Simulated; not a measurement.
# Al (Fm-3m): phonon-mediated transition temperature

What Tc do the phonons of Al (Fm-3m) give, and how does it depend on μ*? The cell shown first is a relaxed one, from steps not shown here.

Method: DFT PBE, scalar-relativistic, plane waves, PseudoDojo norm-conserving pseudopotentials, in the first sound run; inputs show where later runs differ.

Report form: the programs' logs are mostly left out.

## Step 1: The cell after earlier relaxation steps

The structure is cubic, space group Fm-3m (No. 225). The conventional cell has a = 4.040 Å, b = 4.040 Å, c = 4.040 Å, α = 90.00°, β = 90.00°, γ = 90.00°. Nearest to Al lie 12 Al at 2.86 Å.

## Step 2: Resistivity: PseudoDojo files

The run that gives the couplings also evaluates McMillan's and Allen and Dynes's formulas and, where asked, the Eliashberg equations, over a range of μ*.

The input, input.yaml:

```yaml
crystal:
  lattice:
    - [0.0, 2.0200826596, 2.0200826596]
    - [2.0200826596, 0.0, 2.0200826596]
    - [2.0200826596, 2.0200826596, 0.0]
  atoms:
    - { symbol: Al, position: [0.0, 0.0, 0.0] }
kpoints:
  mp_grid: { grid: [12, 12, 12] }
hamiltonian:
  xc: pbe
  pseudopotentials: { kind: nc, accuracy: standard }
scf:
  occupations: { method: methfessel_paxton, width: 0.2 }
output:
  eigenvalues: true
phonons:
  method: dfpt
  qmesh: [4, 4, 4]
  temperatures: { t_max: 1000, t_step: 50 }
  qpath:
    path:
      - [[0.0, 0.0, 0.0], [0.5, 0.0, 0.5], [0.625, 0.25, 0.625]]
      - [[0.375, 0.375, 0.75], [0.0, 0.0, 0.0], [0.5, 0.5, 0.5], [0.5, 0.25, 0.75], [0.5, 0.0, 0.5]]
    npoints: 6
  electrical_resistivity:
    mesh: [20, 20, 20]
    temperatures: [20.0, 50.0, 80.0, 100.0, 150.0, 200.0, 273.0, 300.0, 400.0, 500.0, 600.0, 800.0]
  superconductivity: { mesh: [20, 20, 20], eliashberg_equations: false }
```

Launch:

```bash
> dft run input.yaml --threads 16 --pin off --max-ram 92160MiB --backend cuda --events-out ev --progress --plain --runs-dir out --max-vram 78GiB
```

Wall time 17 s (1 × NVIDIA GB200 with 16 threads of Arm Neoverse V2, shared host); peak memory 2.3 GiB.

This step gave:

* volume per atom: 16.49 Å³/atom
* metallic on mesh: yes
* gap on the k-mesh: 0 eV
* zero-point energy: 0.03863 eV/cell
* share of imaginary modes in the plain interpolation between solved wavevectors: 0
* highest frequency, solved or plainly interpolated: 343.4 cm⁻¹
* Debye temperature (second moment): 403 K
* resistivity at 300 K: 2.429 μΩ cm
* coupling constant λ: 0.4257
* density of states at the Fermi level: 0.197 states/eV a spin and cell
* log mean phonon energy ħω_log: 24.66 meV
* transport coupling constant λ_tr: 0.346, 0.346, 0.346 (xx, yy, zz)
* Drude plasma energy: 12.48, 12.48, 12.48 eV (xx, yy, zz)
* resistivity times mean free path: 5.094, 5.094, 5.094 × 10⁻¹⁶ Ω m² (xx, yy, zz)
* second-moment phonon energy ħω₂: 27.96 meV
* coupling λ by branch: 0.0942, 0.123, 0.208 (branches by rank of frequency)

Transition temperatures:

```csv
μ*,McMillan Tc (K),Allen–Dynes Tc (K)
0.08,2.48,2.52
0.1,1.68,1.71
0.12,1.07,1.08
0.13,0.821,0.833
0.14,0.615,0.624
0.16,0.313,0.318
0.2,0.0451,0.0456
```

## Step 3: Coupling and resistivity: finite displacements

Finite displacements in a supercell are the other road to force constants and couplings; here with the base functional.

This step: DFT PBE, scalar-relativistic, plane waves, PAW; PAW set soft_1.

Edit input.yaml of step 2 so:

```diff
@@ -2,5 +2,5 @@
   lattice:
-    - [0.0, 2.0200826596, 2.0200826596]
-    - [2.0200826596, 0.0, 2.0200826596]
-    - [2.0200826596, 2.0200826596, 0.0]
+    - [0.0, 2.0218963039, 2.0218963039]
+    - [2.0218963039, 0.0, 2.0218963039]
+    - [2.0218963039, 2.0218963039, 0.0]
   atoms:
@@ -11,3 +11,3 @@
   xc: pbe
-  pseudopotentials: { kind: nc, accuracy: standard }
+  pseudopotentials: { kind: paw, paw: { folder: soft_1 } }
 scf:
@@ -17,4 +17,4 @@
 phonons:
-  method: dfpt
-  qmesh: [4, 4, 4]
+  method: fd
+  supercell: [4, 4, 4]
   temperatures: { t_max: 1000, t_step: 50 }
```

Run time: 18 s. Hardware: 1 × NVIDIA GB200 with 16 threads; peak memory 2.3 GiB; 2.5 min of CPU time.

Numbers from this step:

* volume per atom: 16.53 Å³/atom
* zero-point energy: 0.03831 eV/cell
* highest frequency, solved or plainly interpolated: 341.7 cm⁻¹
* Debye temperature (second moment): 399 K
* resistivity at 300 K: 2.468 μΩ cm
* coupling constant λ: 0.4337
* density of states at the Fermi level: 0.1979 states/eV a spin and cell
* log mean phonon energy ħω_log: 24.52 meV
* transport coupling constant λ_tr: 0.3509, 0.3509, 0.3509 (xx, yy, zz)
* resistivity times mean free path: 5.089, 5.089, 5.089 × 10⁻¹⁶ Ω m² (xx, yy, zz)
* second-moment phonon energy ħω₂: 27.77 meV
* coupling λ by branch: 0.0955, 0.125, 0.213 (branches by rank of frequency)

Transition temperatures:

```csv
μ*,McMillan Tc (K),Allen–Dynes Tc (K)
0.08,2.66,2.71
0.1,1.84,1.87
0.12,1.19,1.2
0.13,0.923,0.937
0.14,0.701,0.711
0.16,0.369,0.374
0.2,0.0596,0.0603
```

## Step 4: Resistivity: r2SCAN at its own relaxed cell

The functional sets the lattice constant, the bands and the force constants.

This step: DFT r2SCAN, scalar-relativistic, plane waves, PAW; PAW set soft_1.

Edit input.yaml of step 3 so:

```diff
@@ -2,5 +2,5 @@
   lattice:
-    - [0.0, 2.0218963039, 2.0218963039]
-    - [2.0218963039, 0.0, 2.0218963039]
-    - [2.0218963039, 2.0218963039, 0.0]
+    - [0.0, 1.9972363048, 1.9972363048]
+    - [1.9972363048, 0.0, 1.9972363048]
+    - [1.9972363048, 1.9972363048, 0.0]
   atoms:
@@ -10,3 +10,3 @@
 hamiltonian:
-  xc: pbe
+  xc: r2scan
   pseudopotentials: { kind: paw, paw: { folder: soft_1 } }
@@ -17,4 +17,4 @@
 phonons:
-  method: fd
-  supercell: [4, 4, 4]
+  method: dfpt
+  qmesh: [4, 4, 4]
   temperatures: { t_max: 1000, t_step: 50 }
```

Elapsed: 61 s, on 1 × NVIDIA GB200 with 16 threads; peak memory 1.8 GiB.

Numbers from this step:

| Quantity | Value |
| --- | --- |
| volume per atom | 15.93 Å³/atom |
| zero-point energy | 0.04258 eV/cell |
| highest frequency, solved or plainly interpolated | 358.1 cm⁻¹ |
| Debye temperature (second moment) | 441 K |
| resistivity at 300 K | 2.023 μΩ cm |
| coupling constant λ | 0.3579 |
| density of states at the Fermi level | 0.1727 states/eV a spin and cell |
| log mean phonon energy ħω_log | 27.75 meV |
| transport coupling constant λ_tr | 0.2872, 0.2872, 0.2872 (xx, yy, zz) |
| Drude plasma energy | 12.44, 12.44, 12.44 eV (xx, yy, zz) |
| resistivity times mean free path | 5.394, 5.394, 5.394 × 10⁻¹⁶ Ω m² (xx, yy, zz) |
| second-moment phonon energy ħω₂ | 31.06 meV |
| coupling λ by branch | 0.0753, 0.1, 0.182 (branches by rank of frequency) |

Transition temperatures:

```
  μ*  McMillan Tc (K)  Allen–Dynes Tc (K)
0.08             1.18                1.19
 0.1            0.671               0.679
0.12            0.335               0.339
0.13            0.223               0.225
0.14             0.14               0.141
0.16           0.0449              0.0453
 0.2          0.00106             0.00107
```

The Eliashberg function α²F by phonon energy; read off at these points:

```csv
phonon energy (meV),α²F,α²F tr
2.0,1.0e-4,0
4.0,0.00206,8.0e-4
6.0,0.00436,0.00251
8.0,0.00847,0.00516
10.0,0.0130,0.00867
12.0,0.0178,0.0132
14.0,0.0237,0.0186
16.0,0.0311,0.0265
18.0,0.0437,0.0398
20.0,0.0840,0.0965
22.0,0.119,0.142
24.0,0.145,0.165
26.0,0.172,0.178
27.5,0.211,0.201
28.0,0.181,0.160
30.0,0.149,0.112
32.0,0.179,0.126
34.0,0.207,0.141
35.1,0.218,0.143
36.0,0.162,0.0989
38.0,0.458,0.289
39.5,0.670,0.427
40.0,0.505,0.315
42.0,0.137,0.0921
```

Twice the integral of α²F/ω over this curve gives λ = 0.36, half of it from below 31.1 meV. The Eliashberg function α²F (α²F) has its highest peak at 39.5 meV.

## Step 5: What came out

```json
{"meshes": "q 4×4×4, k 12×12×12, scattering 20×20×20", "coupling constant λ": "0.358", "log mean phonon energy ħω_log": "27.8 meV", "Allen–Dynes Tc at μ* = 0.1": "0.679 K", "Allen–Dynes Tc at μ* = 0.13": "0.225 K"}
```

In the last run (r2SCAN, q 4×4×4, k 12×12×12, scattering 20×20×20), with λ = 0.36 and ħω_log = 27.8 meV, Tc at μ* = 0.13 is 0.22 K by McMillan's formula and 0.23 K by Allen and Dynes's. Measured: transition temperature: 1.2 K (bulk Tc; bulk Al, determined independently; quoted in “Electronic transport properties of topological insulator films and low dimensional superconductors”, 2013, arxiv:1310.7405). At μ* = 0.13 the calculation gives 0.23 K, far below it; λ may be underestimated on these meshes, μ* may be smaller, or the pairing may not be by phonons alone. Raising μ* from 0.10 to 0.16 lowers the Allen–Dynes value from 0.68 to 0.045 K. By the run's own test λ is not converged in the fine mesh: it moves by 9 % between the two finest. The run's transport test calls it not converged in the mesh; ρ(300 K) moves by 7 % in the component that moves most. Over the runs, λ takes the values 0.426, 0.434 and 0.358, in the order shown. μ* is a typed number, phonons are harmonic, and spin fluctuations are left out; at μ* = 0.13 McMillan's formula turns 1 % in λ into about 9.9 % in Tc.

[Logs are printed without paths, hosts, clocks, repeated set-up lines and the standing remarks that a program may print on its own settings, such as how far it seeks lower states.]

[Hosts, paths, dates, database ids (printed as entryN), source tags and the programs' standing remarks are cut or masked in the printed files.]
